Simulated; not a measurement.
# Bands by layer and vacuum level of monolayer P

Wanted: the bands by layer, the work function or ionisation potential, and valence spectra of monolayer P.

Method: DFT, PBEsol, plane-wave PAW, default files, scalar-relativistic.

**1. Starting point**

The cell holds 4 atoms: 4 P. Cell: a = 4.379 Å, b = 3.316 Å, c = 17.131 Å, α = 90.0°, β = 90.0°, γ = 90.0°. It derives from P. How the cell was made: sheets cut from a layered crystal; 1 sheet. Regions: L1, 2 atoms (2 P); L2, 2 atoms (2 P). Vacuum lies along c.

**2. Relaxation**

Levels and vacuum steps follow bond lengths, so the atoms are relaxed first. A dispersion term is on.

The input, input.yaml:

```yaml
crystal:
  lattice:
    - [4.3793, 0.0, 0.0]
    - [0.0, 3.3164, 0.0]
    - [0.0, 0.0, 17.13076816]
  atoms:
    - { symbol: P, position: [0.41932, 0.0, 0.562191261] }
    - { symbol: P, position: [0.08068, 0.5, 0.562191261] }
    - { symbol: P, position: [0.91932, 0.5, 0.437808739] }
    - { symbol: P, position: [0.58068, 0.0, 0.437808739] }
kpoints:
  mp_grid: { grid: [6, 6, 1] }
scf:
  occupations: { method: fermi_dirac, width: 0.02 }
  n_extra_bands: 8
hamiltonian:
  xc: pbesol
  pseudopotentials: { kind: paw }
  dispersion: d3bj
output:
  forces: true
  write_potential: true
  volumetric_format: []
relax:
  f_tol: 0.03
  max_steps: 45
```

Command:

```sh
dft run input.yaml --threads 4 --pin off --max-ram 10240MiB --backend cpu --events-out ev --progress --plain --runs-dir out
```

Numbers of over 12 decimals in the logs are rounded to 6 here.

Log:

```text
scf.n_extra_bands = 8 over 10 filled bands (N_el = 20.0): the run solves 18 bands
Engine: dft, aarch64-unknown-linux-gnu
Pseudopotentials: kind: paw
Pseudopotential: P, paw, valence charge 5, recommended cutoff 420 eV (normal), P.paw
Functional definition: PBEsol
  exchange = pbesol_x
  correlation = pbesol_c
Crystal: 4 atoms, lattice volume = 248.799 Å³
Basis set: ecut = 420 eV, 4905 PW (Γ), exchange–correlation on 60×48×240 points (8 copies of the dense FFT grid, shifted against one another)
Bands: 18, of which v1, the nominal top of the filled ones, is band 10 counted from 1 (9 counted from 0)
Symmetry: 8 space group operations
Space group: Pmna (ITA 53), of the structure as read, at distance tolerance 6.3e-5 Å
k-points: 16 of 36
Non-local potential: P, projectors of the file, l = 0: 2, l = 1: 2, l = 2: 2
PAW form: soft (Blöchl's): semilocal exchange-correlation on the pseudo side does not see the compensation charge
PAW frozen core: P, regenerated for the run's functional, and the local potential with it (the file was generated under x = pbe(κ = 0.804, μ = 0.219515), c = pbe(β = 0.066725))
PAW one-centre angular grid: P, 110 points (default); XC on 64 Gauss nodes
Initial density: superposition of atomic densities (neutral atoms: chi_scale 0, normalization atom), corrected by the library's trained network
Initial wavefunctions: pseudopotential atomic-orbital guess
Functional: x = pbesol(κ = 0.804, μ = 0.123457), c = pbesol(β = 0.046)
SCF iter   1: F=—  HF=-2960.614993 eV  |F-HF|=—  |Δ(HF+E_count)|=         —  Δρ=1.87e-3  dr2=1.08e-2  ethr=1.77e-3  ⟨swp⟩=10.9  Hψ=2543  notcnv=0
preconditioner: auto → Resta (q_TF=auto, 1.792 Å⁻¹)  ε∞=2.1  [insulator: Δε(μ)=0.627 eV  Ē_g=10.148 eV  σ=0.020 eV  W_gap=1.00  n_scr=18 (ndim 8)  ℏωp=10.5 eV  f_vac=0.627  D(μ)=0.00/eV (n_scr^D=0)  ε∞_Penn≈2.1  vacuum switching on, ρ_ref=7.5e-3 e/Å³]
SCF iter   2: F=—  HF=-2960.613734 eV  |F-HF|=—  |Δ(HF+E_count)|=   1.26e-3  Δρ=8.90e-4  dr2=1.90e-3  ethr=5.41e-5  ⟨swp⟩=2.8  Hψ=648  notcnv=0  defer=48
SCF iter   3: F=—  HF=-2960.613757 eV  |F-HF|=—  |Δ(HF+E_count)|=   2.28e-5  Δρ=2.18e-4  dr2=2.19e-4  ethr=9.49e-6  ⟨swp⟩=2.6  Hψ=431  notcnv=0  defer=48
iter 4 did not close the SCF: its close was put off for the readings that it lacked (scf_convergence_deferred on its scf_iter line)
SCF iter   4: F=-2960.613757 eV  HF=-2960.613748 eV  |F-HF|=9.40e-6  |Δ(HF+E_count)|=   8.98e-6  Δρ=6.66e-5  dr2=8.49e-6  ethr=1.10e-6  ⟨swp⟩=2.2  Hψ=373  notcnv=0  defer=48
iter 5 did not close the SCF: its close was put off for the readings that it lacked (scf_convergence_deferred on its scf_iter line)
SCF iter   5: F=-2960.613758 eV  HF=-2960.613757 eV  |F-HF|=8.99e-7  |Δ(HF+E_count)|=   9.63e-6  Δρ=2.13e-5  dr2=9.19e-7  ethr=4.25e-8  ⟨swp⟩=2.4  Hψ=419  notcnv=0  defer=48
SCF iter   6: F=-2960.613758 eV  HF=-2960.613758 eV  |F-HF|=1.07e-8  |Δ(HF+E_count)|=   1.11e-6  Δρ=2.67e-6  dr2=2.94e-8  ethr=4.59e-9  ⟨swp⟩=11.1  Hψ=2256  notcnv=0
SCF 1 converged in 6 iterations: F = -2960.613758 eV  dr2 = 2.94e-8
  greatest PAW one-centre occupation: 0.807 electrons in one spin orbital (limit 2), on the P atom at site 3 (counted from 0), in its partial waves of l = 0
relax step   1: F+E_penalty+E_count = -2960.61375831 eV  Δ(F+E_penalty+E_count) = +0.000e0 eV  max|allowed force component| = 1.222e-1 eV/Å  Δτ_max = 0.0000 Å  (6 SCF iters, dr2 threshold 2.25e-5 eV, accepted)
Initial density: handed on by an earlier stage of this run
Initial wavefunctions: those handed on with the density
iter 1 solved again at ethr=4.91e-7 eV; its pass at ethr=3.10e-3 eV (dr2=9.83e-5 eV) is discarded
SCF iter   1: F=—  HF=-2960.615516 eV  |F-HF|=—  |Δ(HF+E_count)|=         —  Δρ=2.55e-4  dr2=1.22e-4  ethr=4.91e-7  ⟨swp⟩=3.6  Hψ=1409  notcnv=0  defer=48
preconditioner: auto → Resta (q_TF=auto, 1.792 Å⁻¹)  ε∞=2.1  [insulator: Δε(μ)=0.679 eV  Ē_g=10.186 eV  σ=0.020 eV  W_gap=1.00  n_scr=18 (ndim 8)  ℏωp=10.5 eV  f_vac=0.624  D(μ)=0.00/eV (n_scr^D=0)  ε∞_Penn≈2.1  vacuum switching on, ρ_ref=7.5e-3 e/Å³]
SCF iter   2: F=—  HF=-2960.615487 eV  |F-HF|=—  |Δ(HF+E_count)|=   2.94e-5  Δρ=1.19e-4  dr2=2.22e-5  ethr=4.91e-7  ⟨swp⟩=2.4  Hψ=398  notcnv=0  defer=48
SCF iter   3: F=—  HF=-2960.615483 eV  |F-HF|=—  |Δ(HF+E_count)|=   4.49e-6  Δρ=2.47e-5  dr2=1.57e-6  ethr=1.11e-7  ⟨swp⟩=2.1  Hψ=402  notcnv=0  defer=48
SCF iter   4: F=-2960.615482 eV  HF=-2960.615482 eV  |F-HF|=6.62e-9  |Δ(HF+E_count)|=   1.90e-7  Δρ=5.11e-6  dr2=7.54e-8  ethr=4.66e-9  ⟨swp⟩=11.9  Hψ=1943  notcnv=0
SCF 2 converged in 4 iterations: F = -2960.615482 eV  dr2 = 7.54e-8
relax step   2: F+E_penalty+E_count = -2960.61548239 eV  Δ(F+E_penalty+E_count) = -1.724e-3 eV  max|allowed force component| = 4.850e-2 eV/Å  Δτ_max = 0.0051 Å  (4 SCF iters, dr2 threshold 9.33e-7 eV, accepted)
SCF iter   1: F=—  HF=-2960.615792 eV  |F-HF|=—  |Δ(HF+E_count)|=         —  Δρ=1.60e-4  dr2=4.75e-5  ethr=2.28e-6  ⟨swp⟩=3.4  Hψ=968  notcnv=0  defer=48
preconditioner: auto → Resta (q_TF=auto, 1.792 Å⁻¹)  ε∞=2.1  [insulator: Δε(μ)=0.703 eV  Ē_g=10.199 eV  σ=0.020 eV  W_gap=1.00  n_scr=18 (ndim 8)  ℏωp=10.5 eV  f_vac=0.624  D(μ)=0.00/eV (n_scr^D=0)  ε∞_Penn≈2.1  vacuum switching on, ρ_ref=7.5e-3 e/Å³]
SCF iter   2: F=—  HF=-2960.615780 eV  |F-HF|=—  |Δ(HF+E_count)|=   1.19e-5  Δρ=7.53e-5  dr2=8.87e-6  ethr=2.38e-7  ⟨swp⟩=2.1  Hψ=563  notcnv=0  defer=48
SCF iter   3: F=—  HF=-2960.615778 eV  |F-HF|=—  |Δ(HF+E_count)|=   1.67e-6  Δρ=1.53e-5  dr2=5.88e-7  ethr=4.44e-8  ⟨swp⟩=2.1  Hψ=402  notcnv=0  defer=48
SCF iter   4: F=-2960.615778 eV  HF=-2960.615778 eV  |F-HF|=3.25e-9  |Δ(HF+E_count)|=   5.71e-8  Δρ=3.19e-6  dr2=3.07e-8  ethr=5.00e-10  ⟨swp⟩=11.6  Hψ=1889  notcnv=0
SCF 3 converged in 4 iterations: F = -2960.615778 eV  dr2 = 3.07e-8
  greatest PAW one-centre occupation: 0.806 electrons in one spin orbital (limit 2), on the P atom at site 2 (counted from 0), in its partial waves of l = 0
relax step   3: F+E_penalty+E_count = -2960.61577820 eV  Δ(F+E_penalty+E_count) = -2.958e-4 eV  max|allowed force component| = 7.662e-4 eV/Å  Δτ_max = 0.0031 Å  (4 SCF iters, accepted)
NSCF: frozen V_eff on 16 k-points
the band table was solved once a step of the walk had ended and its energy, with any forces and stress, was formed, with the checks that follow a solve (2571 applications of the Hamiltonian). They found nothing against the state; the energy, forces and stress were not computed again (output.eigenvalues in the input reference)
SCF converged after 4 iterations
Free energy (F): -2960.615778 eV
Harris-Foulkes:  -2960.615778 eV  (|F-HF|=3.25e-9)
Internal energy: -2960.615778 eV  (E = F + TS)
E sigma→0 (E₀):  -2960.615778 eV
Fermi energy:    -0.873653 eV
--- Per-component energies (eV) ---
  E_band       = -149.949392
  E_kinetic    = 280.018693
  E_local      = -4319.765590  (includes V_loc(G=0)·N_el)
  E_nonlocal   = 136.455194
  E_hartree    = 2012.566472
  E_xc         = -242.874332
  E_vxc        = -241.200935  (∫ρ·V_xc dr)
  E_paw        = -2216.490946  (= ΣΔE_a)
  E_vpaw       = -30.598857  (= ΣTr[D̂ρ^β])
  E_aug_tail   = 0.000012  (compensation charges beyond the density's cutoff)
  E_ewald      = 1389.989763
  E_disp       = -0.699428  (pairwise vdW)
  E_core_change = 0.184384  (= ΣΔE_core)
  E_smearing   = -0.000000  (= −TS)
  E_closure    = 0.000000  (closes the sum)
  Σ components = -2960.615778   (vs F -2960.615778, Δ=0.00e0)
--- Forces (eV/Å), atoms counted from 1 ---
  atom   1  P      0.00076615    -0.00000000     0.00032807
  atom   2  P     -0.00076615    -0.00000000     0.00032807
  atom   3  P      0.00076615    -0.00000000    -0.00032807
  atom   4  P     -0.00076615    -0.00000000    -0.00032807
  max |Σ_I F_I| component: 5.55e-17 eV/Å
--- Band table (eV; the first three rows and the last of 16) ---
  k-point 0: bands = [... 6 lower, -4.8974, -3.1443, -3.1186, -1.2243, -0.5230, 0.0830, 1.2956, 2.1529, ... 4 higher]
  k-point 1: bands = [... 6 lower, -5.7405, -4.0783, -2.9986, -1.3793, -0.2062, 0.7336, 2.3083, 2.7671, ... 4 higher]
  k-point 2: bands = [... 6 lower, -4.9245, -3.9652, -3.1209, -2.2665, -0.3529, 0.6717, 0.8145, 1.4277, ... 4 higher]
  k-point 15: bands = [... 6 lower, -6.2339, -6.2339, -2.5961, -2.5961, 1.1216, 1.1216, 3.1299, 3.1299, ... 4 higher]
--- Relaxed structure (3 steps of the walk, 3 accepted, 0 SCFs on fresh bases) ---
  F+E_penalty+E_count = -2960.61577820 eV   max|allowed force component| = 7.662e-4 eV/Å
  atoms:
    - { symbol: P, position: [0.418772, 0.0, 0.561737] }
    - { symbol: P, position: [0.081228, 0.5, 0.561737] }
    - { symbol: P, position: [0.918772, 0.5, 0.438263] }
    - { symbol: P, position: [0.581228, 0.0, 0.438263] }
```

It took 3.1 s on 4 threads of Arm Neoverse V2, shared host; peak memory 0.48 GiB.

Relaxation path:

| step | energy less that of the first step (eV) | largest force component (eV/Å) |
| --- | --- | --- |
| 1 | 0.0000 | 0.1222 |
| 2 | -0.0017 | 0.0485 |
| 3 | -0.0020 | 0.0008 |

Forces are held to the 8 operations that the run works with; a distortion that breaks them can't arise in this run.

The relaxed structure:

```cif
data_structure
_symmetry_space_group_name_H-M 'P 1'
_symmetry_Int_Tables_number 1
_cell_length_a 4.3793
_cell_length_b 3.3164
_cell_length_c 17.1308
_cell_angle_alpha 90.000
_cell_angle_beta 90.000
_cell_angle_gamma 90.000
_cell_volume 248.80
loop_
_atom_site_label
_atom_site_type_symbol
_atom_site_fract_x
_atom_site_fract_y
_atom_site_fract_z
_atom_site_occupancy
P1 P 0.41877 0.00000 0.56174 1
P2 P 0.08123 0.50000 0.56174 1
P3 P 0.91877 0.50000 0.43826 1
P4 P 0.58123 0.00000 0.43826 1
```

A gap read on the k-mesh alone can miss the band edges.

Numbers from this step:

* free energy: -2960.6158 eV
* Fermi energy: -0.8737 eV
* symmetry operations: 8
* gap on the k-mesh: 0.7012 eV
* ionisation potential, upper face: 4.9 eV
* upper vacuum level less the lowest empty level (Kohn–Sham affinity): 4.199 eV
* ionisation potential, lower face: 4.9 eV

The relaxation ends 0.5 meV an atom lower, with a largest force component of 7.7e-4 eV/Å.

**3. Bands by layer**

The main run: bands along the zone's path, the projected DOS and the planar potential.

The input, input.yaml:

```yaml
crystal:
  lattice:
    - [4.3793, 0.0, 0.0]
    - [0.0, 3.3164, 0.0]
    - [0.0, 0.0, 17.13076816]
  atoms:
    - { symbol: P, position: [0.4187715958, 0.0, 0.5617370467] }
    - { symbol: P, position: [0.0812284042, 0.5, 0.5617370467] }
    - { symbol: P, position: [0.9187715958, 0.5, 0.4382629533] }
    - { symbol: P, position: [0.5812284042, 0.0, 0.4382629533] }
kpoints:
  mp_grid: { grid: [6, 8, 1] }
scf:
  occupations: { method: fermi_dirac, width: 0.02 }
  n_extra_bands: 8
hamiltonian:
  xc: pbesol
  pseudopotentials: { kind: paw }
output:
  forces: true
  write_potential: true
  volumetric_format: []
  efg: { contact_densities: true }
  dos:
    projected: true
    de: 0.05
    e_range: [-30, 12]
    method: { smearing: { sigma: 0.12, scheme: gaussian } }
  eigenstates:
    kpoints:
      - [0.5, 0.0, 0.0]
      - [0.45, 0.0, 0.0]
      - [0.4, 0.0, 0.0]
      - [0.35, 0.0, 0.0]
      - [0.3, 0.0, 0.0]
      - [0.25, 0.0, 0.0]
      # [... 40 more points ...]
      - [0.5, 0.07142857, 0.0]
      - [0.5, 0.03571429, 0.0]
    e_range: [-8.0, 6.0]
    unfold:
      supercell_matrix: [[1, 0, 0], [0, 1, 0], [0, 0, 1]]
      layers:
        axis: 3
        edges: [0.204765, 0.409075, 0.464975, 0.535025, 0.590924, 0.795235]
```

Log:

```text
[...]
Crystal: 4 atoms, lattice volume = 248.799 Å³
Basis set: ecut = 420 eV, 4905 PW (Γ), exchange–correlation on 60×48×240 points (8 copies of the dense FFT grid, shifted against one another)
Bands: 18, of which v1, the nominal top of the filled ones, is band 10 counted from 1 (9 counted from 0)
Symmetry: 8 space group operations
[...]
k-points: 20 of 48
[...]
SCF iter   1: F=—  HF=-2959.924163 eV  |F-HF|=—  |Δ(HF+E_count)|=         —  Δρ=1.95e-3  dr2=1.14e-2  ethr=1.77e-3  ⟨swp⟩=10.8  Hψ=3174  notcnv=0
[...]
SCF iter   6: F=-2959.922545 eV  HF=-2959.922545 eV  |F-HF|=2.38e-8  |Δ(HF+E_count)|=   9.55e-7  Δρ=2.33e-6  dr2=1.58e-8  ethr=5.00e-10  ⟨swp⟩=18.7  Hψ=3456  notcnv=0
SCF 1 converged in 6 iterations: F = -2959.922545 eV  dr2 = 1.58e-8
[...]
NSCF: frozen V_eff on 48 k-points
SCF converged after 6 iterations
Free energy (F): -2959.922545 eV
[...]
Internal energy: -2959.922545 eV  (E = F + TS)
E sigma→0 (E₀):  -2959.922545 eV
Fermi energy:    -0.873863 eV
[...]
--- Forces (eV/Å), atoms counted from 1 ---
  atom   1  P      0.01460720     0.00000000     0.03002741
  atom   2  P     -0.01460720     0.00000000     0.03002741
  atom   3  P      0.01460720     0.00000000    -0.03002741
  atom   4  P     -0.01460720     0.00000000    -0.03002741
  max |Σ_I F_I| component: 2.78e-17 eV/Å
--- PAW observables at the nuclei: V_zz in 10²¹ V/m², potentials from the cell's mean, atoms counted from 1 ---
  atom   1  P  V_zz =    -7.998677   η = 0.0567   by run symmetry: allowed
            electrostatic potential = -1483.915660 V   contact ρ = 15968.454930 e/Å³
  atom   2  P  V_zz =    -7.998677   η = 0.0567   by run symmetry: allowed
            electrostatic potential = -1483.915660 V   contact ρ = 15968.454930 e/Å³
  atom   3  P  V_zz =    -7.998677   η = 0.0567   by run symmetry: allowed
            electrostatic potential = -1483.915660 V   contact ρ = 15968.454930 e/Å³
  atom   4  P  V_zz =    -7.998677   η = 0.0567   by run symmetry: allowed
            electrostatic potential = -1483.915660 V   contact ρ = 15968.454930 e/Å³
--- Band table (eV; the first three rows and the last of 20) ---
  k-point 0: bands = [... 6 lower, -4.9004, -3.1455, -3.1215, -1.2257, -0.5243, 0.0811, 1.2937, 2.1501, ... 4 higher]
  k-point 1: bands = [... 6 lower, -5.7209, -3.8677, -3.0541, -1.2814, -0.3455, 1.2121, 1.4527, 2.4968, ... 4 higher]
  k-point 2: bands = [... 6 lower, -5.3877, -4.1383, -2.9491, -1.7334, -0.0721, 0.1795, 1.8625, 2.3863, ... 4 higher]
  k-point 19: bands = [... 6 lower, -6.2356, -6.2356, -2.5974, -2.5974, 1.1199, 1.1199, 3.1276, 3.1276, ... 4 higher]
```

Run time: 4 s. Hardware: 4 threads; peak memory 0.52 GiB; 14 s of CPU time.

This step gave:

| Property | Result |
| --- | --- |
| free energy | -2959.9225 eV |
| Fermi energy | -0.8739 eV |
| gap on the k-mesh | 0.7014 eV |
| zero of energy | valence-band maximum |
| share of occupied states in no projected shell | 0.0172 of the occupied states in the window |
| ionisation potential, upper face | 4.902 eV |
| upper vacuum level less the lowest empty level (Kohn–Sham affinity) | 4.201 eV |
| ionisation potential, lower face | 4.902 eV |

A(k,E), total over k along the path and E. Zero: valence-band maximum.

Values in eV⁻¹, 12 rows by 16 columns, each cell a mean:
```
2.60 1.14 1.05 1.24 1.27 1.05 1.10 1.15 1.98 2.09 1.31 0.37 1.92 2.57 2.26 2.74
1.49 1.63 1.16 0.93 1.14 0.44 1.77 1.38 1.51 0.98 1.84 1.74 0.87 0.69 1.57 1.78
0.80 1.43 1.77 1.19 0.76 1.62 1.37 2.54 1.93 1.33 0.17 0.14 0.09 0.09 0.14 0.43
0.17 0.26 0.33 1.33 1.02 0.37 0.54 0.30 0.40 0.18 0.08 0.08 0.06 0.07 0.11 0.14
0.87 0.93 0.97 0.61 0.64 0.93 0.48 0.13 0.14 0.17 0.18 0.18 0.12 0.16 0.95 1.01
1.03 0.82 1.34 0.88 0.70 0.87 1.09 0.77 1.04 1.76 1.76 1.76 1.70 1.73 1.10 1.10
1.89 1.67 0.84 1.21 1.16 0.58 1.23 2.21 1.51 0.27 0.18 0.17 0.34 0.56 0.42 0.94
2.13 1.65 0.95 0.64 0.41 0.82 0.99 1.12 1.53 0.97 0.14 0.11 1.01 1.66 1.88 2.96
0.30 1.04 1.82 1.56 1.56 1.01 0.65 0.45 0.39 1.15 1.26 0.84 1.02 0.17 1.18 0.24
0.06 0.12 0.41 1.07 1.63 1.98 1.68 1.60 1.69 1.77 2.44 2.65 0.33 0.80 0.70 0.06
0.03 0.07 0.67 0.92 0.85 0.95 0.31 0.12 0.12 0.25 0.34 0.56 1.70 1.18 0.07 0.03
0.02 0.49 0.38 0.08 0.07 0.20 0.47 0.04 0.04 0.05 0.06 0.07 0.12 0.09 0.03 0.02
```
Columns: k along the path (Å⁻¹) from 0 to 3.33; rows upwards: E (eV) from -7.35 to 3.59.

A(k,E), top over k along the path and E. Zero: valence-band maximum.

Ten even steps from '_' (0.00 eV⁻¹) to '@' (0.74 eV⁻¹), each cell a mean:
```
%%--______..........::....__==%%%%==::::______::++**%%%%##@@
::==::..____..::..__..::::==::..--****::....--##**==------..
....--....::......____::----....--..::##%%%%**::....::----..
++++==++::____..__..__--++::--==__..--......____________::++
__..::--++--::..__::++::..==++--::::________________________
________..========--....::....::--__________________________
__________..----....________________________________________
__..::____--========::______________________________________
....__::--::______..----______________________________::::..
::____--==____________::--..______::--==++++--....::==::::--
....::--..--::::::::--::::==::::**##****++++##%%##++..______
__::==....::----....__..::==####::____________....__________
--==..__________........::--==--..______________..::::::::--
##::::..__________........::..::==..__________..==****%%@@@@
::==::::......________....______..==..________--..____::::..
__..--==--::..::........__________..--::____--..______..____
______..::==--====::____..::::....____------..______..______
____________......------::......::::::--++++______....______
__________..::::--==--..____________........--::..::________
________..::....____..________________________::::__________
______....____________..____________________________________
______..______________..____________________________________
```
Columns: k along the path (Å⁻¹) from 0 to 3.33; rows upwards: E (eV) from -7.35 to 3.59.

(Part 1 of 2 ends here.)

[Logs are printed without paths, hosts, clocks, repeated set-up lines and the standing remarks that a program may print on its own settings, such as how far it seeks lower states.]

[Hosts, paths, dates, database ids (printed as entryN), source tags and the programs' standing remarks are cut or masked in the printed files.]

[Maps of the electrostatic potential energy from the program leave out the sawtooth potential of an applied field or a dipole correction, so their vacuum need not be flat; work functions include it.]
